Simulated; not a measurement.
# Bands by layer and vacuum level of trilayer T-HfS2

Wanted: the bands by layer, the work function or ionisation potential, and valence spectra of trilayer T-HfS2.

Calculated with an electronic-structure code; DFT, PBE, plane-wave PAW, default files, scalar-relativistic, in the first sound run; inputs show where later runs differ.

**1. Starting point**

The structure is trigonal, space group P-3m1 (No. 164). The conventional cell has a = 3.640 Å, b = 3.640 Å, c = 6.056 Å, α = 90.00°, β = 90.00°, γ = 120.00°. Hf has 6 S at 2.54 Å nearest. Nearest to S lie 3 Hf at 2.54 Å. Farther neighbours and most contacts between anions are not listed.

**2. The crystal that the slab is cut from**

The crystal itself, as given and without relaxation, is the reference for what the surface changes.

Contents of input.yaml:

```yaml
crystal:
  lattice:
    - [3.63966418, 0.0, 0.0]
    - [-1.81983209, 3.1520416411, 0.0]
    - [0.0, 0.0, 6.05556247]
  atoms:
    - { symbol: Hf, position: [0.0, 0.0, 0.0] }
    - { symbol: S, position: [0.3333333333, 0.6666666667, 0.23604795] }
    - { symbol: S, position: [0.6666666667, 0.3333333333, 0.76395205] }
kpoints:
  mp_grid: { grid: [12, 12, 6] }
scf:
  occupations: { method: fermi_dirac, width: 0.02 }
  n_extra_bands: 12
hamiltonian:
  xc: pbe
  pseudopotentials: { kind: paw }
output:
  forces: true
  stress: true
  dos:
    projected: true
    de: 0.05
    e_range: [-30, 12]
    nscf_kmesh: { grid: [12, 12, 8] }
```

The run is started by

```console
$ dft run input.yaml --threads 4 --pin off --max-ram 14336MiB --backend cpu --events-out ev --progress --plain --runs-dir out
```

Numbers of over 12 decimals in the logs are rounded to 6 here.

Output:

```text
scf.n_extra_bands = 12 over 19 filled bands (N_el = 38.0): the run solves 31 bands
Engine: dft, aarch64-unknown-linux-gnu
Pseudopotentials: kind: paw
Pseudopotential: Hf, paw, valence charge 26, recommended cutoff 420 eV (normal), Hf.paw
Pseudopotential: S, paw, valence charge 6, recommended cutoff 420 eV (normal), S.paw
Functional definition: PBE
  parameter kappa = 0.804
  parameter beta = 0.066725
  exchange = pbe_x(kappa = kappa, mu = beta*pi^2/3)
  correlation = pbe_c(beta = beta)
Crystal: 3 atoms, lattice volume = 69.472 Å³
Basis set: ecut = 420 eV, 1317 PW (Γ), exchange–correlation on 50×50×90 points (8 copies of the dense FFT grid, shifted against one another)
Bands: 31, of which v1, the nominal top of the filled ones, is band 19 counted from 1 (18 counted from 0)
Symmetry: 12 space group operations
Space group: P-3m1 (ITA 164), of the structure as read, at distance tolerance 4.1e-5 Å
k-points: 100 of 864
Non-local potential: Hf, projectors of the file, l = 0: 3, l = 1: 2, l = 2: 2, l = 3: 3
Non-local potential: S, projectors of the file, l = 0: 2, l = 1: 2, l = 2: 2
PAW form: soft (Blöchl's): semilocal exchange-correlation on the pseudo side does not see the compensation charge
PAW one-centre angular grid: Hf, 590 points (default); XC on 64 Gauss nodes
PAW one-centre angular grid: S, 110 points (default); XC on 64 Gauss nodes
Initial density: superposition of atomic densities (neutral atoms: chi_scale 0, normalization atom), corrected by the library's trained network
Initial wavefunctions: pseudopotential atomic-orbital guess
Functional: x = pbe(κ = 0.804, μ = 0.219515), c = pbe(β = 0.066725)
SCF iter   1: F=—  HF=-17530.188976 eV  |F-HF|=—  |Δ(HF+E_count)|=         —  Δρ=1.36e-3  dr2=6.12e-4  ethr=1.77e-3  ⟨swp⟩=6.1  Hψ=14030  notcnv=0  defer=68
preconditioner: auto → Resta (q_TF=auto, 2.467 Å⁻¹)  ε∞=3.5  [insulator: Δε(μ)=1.183 eV  Ē_g=15.584 eV  σ=0.020 eV  W_gap=1.00  n_scr=22 (ndim 8)  ℏωp=24.4 eV  f_vac=0.109  D(μ)=0.00/eV (n_scr^D=0)  ε∞_Penn≈3.5]
SCF iter   2: F=—  HF=-17530.188339 eV  |F-HF|=—  |Δ(HF+E_count)|=   6.37e-4  Δρ=8.10e-4  dr2=2.70e-4  ethr=1.61e-6  ⟨swp⟩=2.5  Hψ=6303  notcnv=0  defer=519
SCF iter   3: F=—  HF=-17530.188721 eV  |F-HF|=—  |Δ(HF+E_count)|=   3.83e-4  Δρ=2.99e-4  dr2=1.96e-4  ethr=7.10e-7  ⟨swp⟩=2.0  Hψ=4589  notcnv=0  defer=519
SCF iter   4: F=—  HF=-17530.188672 eV  |F-HF|=—  |Δ(HF+E_count)|=   4.98e-5  Δρ=1.38e-4  dr2=4.16e-5  ethr=5.17e-7  ⟨swp⟩=2.8  Hψ=4104  notcnv=0  defer=519
SCF iter   5: F=—  HF=-17530.188655 eV  |F-HF|=—  |Δ(HF+E_count)|=   1.61e-5  Δρ=1.50e-4  dr2=4.25e-5  ethr=1.10e-7  ⟨swp⟩=3.0  Hψ=4617  notcnv=0  defer=519
SCF iter   6: F=—  HF=-17530.188646 eV  |F-HF|=—  |Δ(HF+E_count)|=   9.13e-6  Δρ=3.99e-5  dr2=2.92e-6  ethr=1.10e-7  ⟨swp⟩=2.1  Hψ=3899  notcnv=0  defer=519
SCF iter   7: F=—  HF=-17530.188647 eV  |F-HF|=—  |Δ(HF+E_count)|=   2.58e-7  Δρ=1.81e-5  dr2=6.44e-7  ethr=7.68e-9  ⟨swp⟩=2.0  Hψ=3023  notcnv=0  defer=519
SCF iter   8: F=-17530.188647 eV  HF=-17530.188647 eV  |F-HF|=1.21e-8  |Δ(HF+E_count)|=   7.94e-8  Δρ=3.48e-6  dr2=2.00e-8  ethr=2.63e-10  ⟨swp⟩=7.8  Hψ=15111  notcnv=0
SCF 1 converged in 8 iterations: F = -17530.188647 eV  dr2 = 2.00e-8
  greatest PAW one-centre occupation: 0.999 electrons in one spin orbital (limit 2), on the Hf atom at site 0 (counted from 0), in its partial waves of l = 0
NSCF: frozen V_eff on 131 k-points
SCF converged after 8 iterations
Free energy (F): -17530.188647 eV
Harris-Foulkes:  -17530.188647 eV  (|F-HF|=1.21e-8)
Internal energy: -17530.188647 eV  (E = F + TS)
E sigma→0 (E₀):  -17530.188647 eV
Fermi energy:    9.017342 eV
--- Per-component energies (eV) ---
  E_band       = -229.885066
  E_kinetic    = 634.539199
  E_local      = -8468.120523  (includes V_loc(G=0)·N_el)
  E_nonlocal   = -1186.849094
  E_hartree    = 3908.138245
  E_xc         = -494.157623
  E_vxc        = -440.854629  (∫ρ·V_xc dr)
  E_paw        = -8127.434420  (= ΣΔE_a)
  E_vpaw       = 1415.132691  (= ΣTr[D̂ρ^β])
  E_aug_tail   = 0.000002  (compensation charges beyond the density's cutoff)
  E_ewald      = -3796.304433
  E_smearing   = -0.000000  (= −TS)
  E_closure    = -0.000000  (closes the sum)
  Σ components = -17530.188647   (vs F -17530.188647, Δ=0.00e0)
--- Forces (eV/Å), atoms counted from 1 ---
  atom   1  Hf     0.00000000     0.00000000     0.00000000
  atom   2  S     -0.00000000    -0.00000000     0.21810015
  atom   3  S      0.00000000     0.00000000    -0.21810015
  max |Σ_I F_I| component: 9.25e-18 eV/Å
--- Stress (GPa, compression-positive) ---
        1.551638       0.000000       0.000000
        0.000000       1.551638       0.000000
        0.000000       0.000000       2.433206
  P = ⅓ Tr σ = 1.8455 GPa (18.455 kbar)
--- Band table (eV; the first three rows and the last of 100) ---
  k-point 0: bands = [... 15 lower, 5.6554, 8.3608, 8.3840, 8.3840, 10.4409, 10.4409, 11.1250, 13.9351, ... 8 higher]
  k-point 1: bands = [... 15 lower, 5.6618, 7.9848, 8.3616, 8.3616, 10.4335, 10.4335, 11.2267, 14.0701, ... 8 higher]
  k-point 2: bands = [... 15 lower, 5.6746, 7.2477, 8.3173, 8.3173, 10.4186, 10.4186, 11.3437, 14.2265, ... 8 higher]
  k-point 99: bands = [... 15 lower, 4.8177, 6.3912, 6.6577, 6.6577, 11.2051, 11.8753, 11.8753, 14.6459, ... 8 higher]
```

Elapsed: 5.1 s, on 4 threads of Arm Neoverse V2, shared host; peak memory 0.47 GiB; 19 s of CPU time.

Reading the cycles: dr2 is the Hartree energy of the density residual (eV), the measure of convergence; HF is the Harris–Foulkes estimate of the energy, which meets the free energy F at convergence.

Numbers from this step:

| Item | Value |
| --- | --- |
| free energy | -17530.1886 eV |
| Fermi energy | 9.017 eV |
| symmetry operations | 12 |
| pressure | 1.845 GPa |
| gap on the k-mesh | 1.190 eV |
| zero of energy | valence-band maximum |
| share of occupied states in no projected shell | 0.0047 of the occupied states in the window |

The DOS has structure finer than the step of the table below, so its rows give means over 1 eV, whole bins alone (the curve runs from -14.5 to 10.9 eV). Peaks (eV: height): total -11.9: 106; Hf 4f -11.9: 105; S 3p -3.4: 3.30, -2.5: 4.14, -2.2: 3.81, -1.3: 3.11; S 3s -12.0: 3.21, -11.4: 5.41; Hf 5d -2.5: 1.97, 2.1: 2.06, 4.1: 5.02, 5.5: 2.13.

* holds the states left over by the projection beside any projected weight of its own. The DOS by E, zero at the valence-band maximum; means over each step; values in states/eV/cell:

| E (eV) | total | Hf 4f | S 3p | S 3s | Hf 5d | Hf 6s | Hf 6p* |
| --- | --- | --- | --- | --- | --- | --- | --- |
| -13 | 0.307 | 0.00805 | 0.00581 | 0.189 | 0.00201 | 0.0997 | 0.00114 |
| -12 | 15.5 | 13.5 | 0.0387 | 1.53 | 0.253 | 0.174 | 0.0154 |
| -11 | 2.19 | 0.485 | 0.0145 | 1.46 | 0.185 | 0.0214 | 0.0196 |
| -10 | 0 | 0 | 0 | 0 | 0 | 0 | 0 |
| -9 | 0 | 0 | 0 | 0 | 0 | 0 | 0 |
| -8 | 0 | 0 | 0 | 0 | 0 | 0 | 0 |
| -7 | 0 | 0 | 0 | 0 | 0 | 0 | 0 |
| -6 | 0 | 0 | 0 | 0 | 0 | 0 | 0 |
| -5 | 0.305 | 0 | 0.182 | 0.00589 | 0.0717 | 0.0416 | 0.00346 |
| -4 | 1.99 | 9.8e-4 | 1.30 | 0.0813 | 0.422 | 0.160 | 0.0254 |
| -3 | 3.29 | 0.00132 | 2.29 | 0.0567 | 0.824 | 0.0594 | 0.0563 |
| -2 | 3.33 | 0.00246 | 2.47 | 0.0839 | 0.684 | 0.0227 | 0.0588 |
| -1 | 2.64 | 0.00447 | 2.34 | 0.0328 | 0.207 | 0.00881 | 0.0487 |
| 0 | 0.447 | 0.00102 | 0.420 | 0.00204 | 0.0173 | 3.6e-4 | 0.00592 |
| 1 | 0.207 | 0 | 0.0428 | 0.00465 | 0.145 | 0.00652 | 0.00808 |
| 2 | 1.79 | 4.3e-4 | 0.318 | 0.0211 | 1.35 | 0.0342 | 0.0720 |
| 3 | 1.48 | 5.4e-4 | 0.322 | 0.00659 | 1.08 | 0.0145 | 0.0621 |
| 4 | 2.52 | 4.4e-4 | 0.307 | 0.00851 | 2.03 | 0.0992 | 0.0704 |
| 5 | 1.27 | 0 | 0.335 | 0.0663 | 0.656 | 0.0100 | 0.199 |
| 6 | 2.35 | 1.4e-4 | 0.589 | 0.119 | 1.03 | 0.0583 | 0.561 |
| 7 | 1.90 | 0 | 0.280 | 0.123 | 0.339 | 0.263 | 0.891 |
| 8 | 2.29 | 0 | 0.309 | 0.110 | 0.165 | 0.498 | 1.20 |
| 9 | 1.99 | 0 | 0.0720 | 0.0158 | 0.0699 | 0.0819 | 1.75 |
| 10 | 2.33 | 0 | 0.0624 | 0.0108 | 0.0669 | 0.0628 | 2.13 |

Maxima picked by a test of local sharpness, so broad peaks and shoulders can be missing; peaks within 0.45 eV of a curve's cut are left out. Valence peaks, by row:

| photon energy (eV) | binding energy (eV) | height (% of the maximum within 13 eV) | main shell | its share (%) |
| --- | --- | --- | --- | --- |
| 21.2 | 3.345 | 64.69 | S 3p | 62.58 |
| 21.2 | 2.495 | 100 | S 3p | 52.62 |
| 21.2 | 1.245 | 58.32 | S 3p | 81.02 |
| 150 | 11.89 | 100 | Hf 4f | 96.31 |
| 150 | 3.345 | 5.901 | S 3p | 90.56 |
| 150 | 2.495 | 7.542 | S 3p | 92.08 |
| 150 | 2.295 | 7.313 | S 3p | 91.96 |
| 150 | 1.245 | 6.576 | S 3p | 94.84 |
| 1487 | 11.89 | 100 | Hf 4f | 97.36 |
| 5415 | 11.89 | 100 | Hf 4f | 86.1 |
| 5415 | 3.345 | 6.104 | Hf 5d | 64.19 |
| 5415 | 2.495 | 9.725 | Hf 5d | 79.17 |
| 8048 | 11.84 | 100 | Hf 4f | 75.84 |
| 8048 | 3.345 | 8.789 | Hf 5d | 62.24 |
| 8048 | 2.495 | 13.54 | Hf 5d | 79.4 |

The spectra weight each projected shell by its atomic cross section (Dirac–Hartree–Slater) and angular factor, for linear light with the analyser at 0° from the polarisation. Broadening, on top of any smearing of the DOS itself: a Gaussian of 0.15 eV and a Lorentzian of 0.1 eV plus 0.05 times the binding energy (full widths), Fermi edge at 300 K. Curves are cut 10 eV under the photon energy, above any shell that the free atom's threshold puts out of reach, or at the lower edge of the window: 10.3 eV at 21.2 eV, 14.5 eV at 150 eV, 14.5 eV at 1486.7 eV, 14.5 eV at 5414.7 eV and 14.5 eV at 8047.8 eV. Dipole terms alone, which is rough above 3 keV; no background, satellites or final-state effects.

Share of each shell in the spectrum's area (%), by photon energy:

| shell | 21.2 eV | 150 eV | 1486.7 eV | 5414.7 eV | 8047.8 eV |
| --- | --- | --- | --- | --- | --- |
| Hf 6s | 0.0 | 0.1 | 0.2 | 1.6 | 3.3 |
| Hf 5d | 34.3 | 0.4 | 2.7 | 10.5 | 13.1 |
| Hf 4f | 0.0 | 79.1 | 90.6 | 66.6 | 52.5 |
| S 3s | 0.0 | 6.0 | 4.4 | 19.0 | 28.8 |
| S 3p | 65.4 | 14.5 | 2.1 | 2.1 | 2.0 |

Cross sections used, in Mb an electron:

| shell | 21.2 eV | 150 eV | 1486.7 eV | 5414.7 eV | 8047.8 eV |
| --- | --- | --- | --- | --- | --- |
| Hf 6s | 0.019 | 0.0051 | 2.0e-4 | 2.1e-5 | 1.0e-5 |
| Hf 5d | 4.4 | 0.0071 | 1.0e-3 | 4.1e-5 | 1.2e-5 |
| Hf 4f | - | 0.50 | 0.0073 | 6.2e-5 | 1.2e-5 |
| S 3s | - | 0.067 | 9.8e-4 | 4.3e-5 | 1.5e-5 |
| S 3p | 1.1 | 0.071 | 2.5e-4 | 3.5e-6 | 8.4e-7 |

**3. Relaxing the atoms**

System of this step: HfS2. The cell holds 9 atoms: 6 S and 3 Hf. Its edges and angles: a = 3.640 Å, b = 3.640 Å, c = 29.970 Å, α = 90.0°, β = 90.0°, γ = 120.0°. It derives from HfS2. How the cell was made: sheets cut from a layered crystal; 3 sheets. Regions: L1, 1 atom (1 S); L2, 1 atom (1 Hf); L3, 1 atom (1 S); mid, 1 atom (1 Hf); rest, 5 atoms (4 S and 1 Hf). Vacuum lies along c.

Levels and vacuum steps follow bond lengths, so the atoms are relaxed first. A dispersion term is on, which sets the spacing of the sheets.

Contents of input.yaml:

```yaml
crystal:
  lattice:
    - [3.63966418, 0.0, 0.0]
    - [-1.81983209, 3.152041641, 0.0]
    - [0.0, 0.0, 29.9699311543]
  atoms:
    - { symbol: S, position: [0.333333333, 0.666666667, 0.749749175] }
    - { symbol: Hf, position: [0.0, 0.0, 0.702054601] }
    - { symbol: S, position: [0.666666667, 0.333333333, 0.654360026] }
    - { symbol: S, position: [0.333333333, 0.666666667, 0.547694574] }
    - { symbol: Hf, position: [0.0, 0.0, 0.5] }
    - { symbol: S, position: [0.666666667, 0.333333333, 0.452305426] }
    - { symbol: S, position: [0.333333333, 0.666666667, 0.345639974] }
    - { symbol: Hf, position: [0.0, 0.0, 0.297945399] }
    - { symbol: S, position: [0.666666667, 0.333333333, 0.250250825] }
kpoints:
  mp_grid: { grid: [6, 6, 1] }
scf:
  occupations: { method: fermi_dirac, width: 0.02 }
  n_extra_bands: 9
hamiltonian:
  xc: pbe
  pseudopotentials: { kind: paw }
  dispersion: d3bj
output:
  forces: true
  write_potential: true
  volumetric_format: []
relax:
  f_tol: 0.03
  max_steps: 45
```

Output:

```text
[...]
Crystal: 9 atoms, lattice volume = 343.826 Å³
Basis set: ecut = 420 eV, 6641 PW (Γ), exchange–correlation on 50×50×432 points (8 copies of the dense FFT grid, shifted against one another)
Bands: 66, of which v1, the nominal top of the filled ones, is band 57 counted from 1 (56 counted from 0)
Symmetry: 12 space group operations
[...]
k-points: 7 of 36
[...]
SCF iter   1: F=—  HF=-52593.106186 eV  |F-HF|=—  |Δ(HF+E_count)|=         —  Δρ=1.10e-3  dr2=4.96e-3  ethr=1.77e-3  ⟨swp⟩=8.3  Hψ=1821  notcnv=0
[...]
SCF iter   6: F=-52593.109260 eV  HF=-52593.109261 eV  |F-HF|=6.75e-7  |Δ(HF+E_count)|=   9.94e-8  Δρ=1.19e-5  dr2=1.04e-6  ethr=4.95e-9  ⟨swp⟩=9.1  Hψ=4223  notcnv=0
SCF 1 converged in 6 iterations: F = -52593.109260 eV  dr2 = 1.04e-6
[...]
relax step   1: F+E_penalty+E_count = -52593.10925991 eV  Δ(F+E_penalty+E_count) = +0.000e0 eV  max|allowed force component| = 2.309e-1 eV/Å  Δτ_max = 0.0000 Å  (6 SCF iters, dr2 threshold 2.25e-5 eV, accepted)
[...]
iter 1 solved again at ethr=2.35e-4 eV; its pass at ethr=3.10e-3 eV (dr2=2.68e-1 eV) is discarded
[...]
SCF iter   7: F=-52593.129136 eV  HF=-52593.129136 eV  |F-HF|=6.76e-7  |Δ(HF+E_count)|=   1.03e-6  Δρ=1.98e-5  dr2=1.65e-6  ethr=2.92e-9  ⟨swp⟩=9.0  Hψ=4141  notcnv=0
SCF 2 converged in 7 iterations: F = -52593.129136 eV  dr2 = 1.65e-6
relax step   2: F+E_penalty+E_count = -52593.12913566 eV  Δ(F+E_penalty+E_count) = -1.988e-2 eV  max|allowed force component| = 2.767e-1 eV/Å  Δτ_max = 0.1929 Å  (7 SCF iters, dr2 threshold 3.33e-6 eV, accepted)
SCF iter   1: F=—  HF=-52593.178805 eV  |F-HF|=—  |Δ(HF+E_count)|=         —  Δρ=7.55e-3  dr2=1.76e-1  ethr=1.68e-3  ⟨swp⟩=4.4  Hψ=1053  notcnv=0  defer=16
[...]
SCF iter   7: F=-52593.152930 eV  HF=-52593.152931 eV  |F-HF|=2.49e-7  |Δ(HF+E_count)|=   2.62e-7  Δρ=1.47e-5  dr2=1.10e-6  ethr=4.20e-9  ⟨swp⟩=11.0  Hψ=4567  notcnv=0
SCF 3 converged in 7 iterations: F = -52593.152930 eV  dr2 = 1.10e-6
relax step   3: F+E_penalty+E_count = -52593.15293035 eV  Δ(F+E_penalty+E_count) = -2.379e-2 eV  max|allowed force component| = 4.805e-2 eV/Å  Δτ_max = 0.1566 Å  (7 SCF iters, dr2 threshold 4.78e-6 eV, accepted)
SCF iter   1: F=—  HF=-52593.152961 eV  |F-HF|=—  |Δ(HF+E_count)|=         —  Δρ=3.44e-4  dr2=5.40e-4  ethr=3.39e-6  ⟨swp⟩=3.0  Hψ=884  notcnv=0  defer=21
[...]
SCF iter   5: F=-52593.153151 eV  HF=-52593.153151 eV  |F-HF|=7.14e-9  |Δ(HF+E_count)|=   4.35e-7  Δρ=5.44e-6  dr2=6.04e-8  ethr=8.77e-11  ⟨swp⟩=9.0  Hψ=4056  notcnv=0
SCF 4 converged in 5 iterations: F = -52593.153151 eV  dr2 = 6.04e-8
relax step   4: F+E_penalty+E_count = -52593.15315109 eV  Δ(F+E_penalty+E_count) = -2.207e-4 eV  max|allowed force component| = 7.532e-3 eV/Å  Δτ_max = 0.0077 Å  (5 SCF iters, accepted)
NSCF: frozen V_eff on 7 k-points
the band table was solved once a step of the walk had ended and its energy, with any forces and stress, was formed, with the checks that follow a solve (2311 applications of the Hamiltonian). They found nothing against the state; the energy, forces and stress were not computed again (output.eigenvalues in the input reference)
SCF converged after 5 iterations
Free energy (F): -52593.153151 eV
[...]
Internal energy: -52593.153151 eV  (E = F + TS)
E sigma→0 (E₀):  -52593.153151 eV
Fermi energy:    3.189862 eV
[...]
--- Forces (eV/Å), atoms counted from 1 ---
  atom   1  S      0.00000000    -0.00000000     0.00477407
  atom   2  Hf     0.00000000     0.00000000    -0.00399379
  atom   3  S      0.00000000     0.00000000    -0.00454049
  atom   4  S     -0.00000000    -0.00000000     0.00753227
  atom   5  Hf    -0.00000000     0.00000000     0.00000000
  atom   6  S     -0.00000000     0.00000000    -0.00753227
  atom   7  S      0.00000000    -0.00000000     0.00454049
  atom   8  Hf     0.00000000    -0.00000000     0.00399379
  atom   9  S      0.00000000     0.00000000    -0.00477407
  max |Σ_I F_I| component: 5.25e-31 eV/Å
--- Band table (eV; the first three rows and the last of 7) ---
  k-point 0: bands = [... 53 lower, 2.5453, 2.5453, 2.5920, 2.5920, 4.5972, 4.5972, 4.6248, 4.6248, ... 5 higher]
  k-point 1: bands = [... 53 lower, 1.9682, 2.0364, 2.1721, 2.5338, 4.4771, 4.5081, 4.5231, 5.3728, ... 5 higher]
  k-point 2: bands = [... 53 lower, 1.5085, 1.5899, 1.7014, 2.0207, 3.9800, 4.0263, 4.0627, 6.2473, ... 5 higher]
  k-point 6: bands = [... 53 lower, 0.7911, 0.8646, 0.8646, 1.0018, 5.2503, 5.3428, 5.4122, 6.0466, ... 5 higher]
--- Relaxed structure (4 steps of the walk, 4 accepted, 0 SCFs on fresh bases) ---
  F+E_penalty+E_count = -52593.15315109 eV   max|allowed force component| = 7.532e-3 eV/Å
  atoms:
    - { symbol: S, position: [0.333333, 0.666667, 0.740582] }
    - { symbol: Hf, position: [-5.883436869147641e-18, 0, 0.692401] }
    - { symbol: S, position: [0.666667, 0.333333, 0.644308] }
    - { symbol: S, position: [0.333333, 0.666667, 0.548055] }
    - { symbol: Hf, position: [0, 0, 0.5] }
    - { symbol: S, position: [0.666667, 0.333333, 0.451945] }
    - { symbol: S, position: [0.333333, 0.666667, 0.355692] }
    - { symbol: Hf, position: [5.883436869147619e-18, 0, 0.307599] }
    - { symbol: S, position: [0.666667, 0.333333, 0.259418] }
```

Wall time 9.6 s (4 threads); peak memory 0.87 GiB; 37 s of CPU time.

Relaxation path:

| step | energy less that of the first step (eV) | largest force component (eV/Å) |
| --- | --- | --- |
| 1 | 0.0000 | 0.2309 |
| 2 | -0.0199 | 0.2767 |
| 3 | -0.0437 | 0.0481 |
| 4 | -0.0439 | 0.0075 |

The run keeps the 12 symmetry operations that it works with, so distortions that break them were not tested.

The atoms that moved most (Å):

| atom | dx | dy | dz | length |
| --- | --- | --- | --- | --- |
| S7 | 0.000 | 0.000 | 0.301 | 0.301 |
| S3 | 0.000 | 0.000 | -0.301 | 0.301 |
| Hf2 | 0.000 | 0.000 | -0.289 | 0.289 |
| Hf8 | 0.000 | 0.000 | 0.289 | 0.289 |
| S1 | 0.000 | 0.000 | -0.275 | 0.275 |
| S9 | 0.000 | 0.000 | 0.275 | 0.275 |
| S6 | 0.000 | 0.000 | -0.011 | 0.011 |
| S4 | 0.000 | 0.000 | 0.011 | 0.011 |

A gap read on the k-mesh alone can miss the band edges.

This step gave:

```yaml
free_energy: -52593.1532 eV
fermi_energy: 3.190 eV
gap_on_the_k_mesh: 1.200 eV
ionisation_potential_upper_face: 6.366 eV
upper_vacuum_level_less_the_lowest_empty_level_kohn_sham_affinity: 5.166 eV
ionisation_potential_lower_face: 6.366 eV
```

The relaxation ends 4.9 meV an atom lower, with a largest force component of 0.0075 eV/Å.

(Continued in part 2 of 3.)

[Logs are printed without paths, hosts, clocks, repeated set-up lines and the standing remarks that a program may print on its own settings, such as how far it seeks lower states.]

[Hosts, paths, dates, database ids (printed as entryN), source tags and the programs' standing remarks are cut or masked in the printed files.]

[Maps of the electrostatic potential energy from the program leave out the sawtooth potential of an applied field or a dipole correction, so their vacuum need not be flat; work functions include it.]
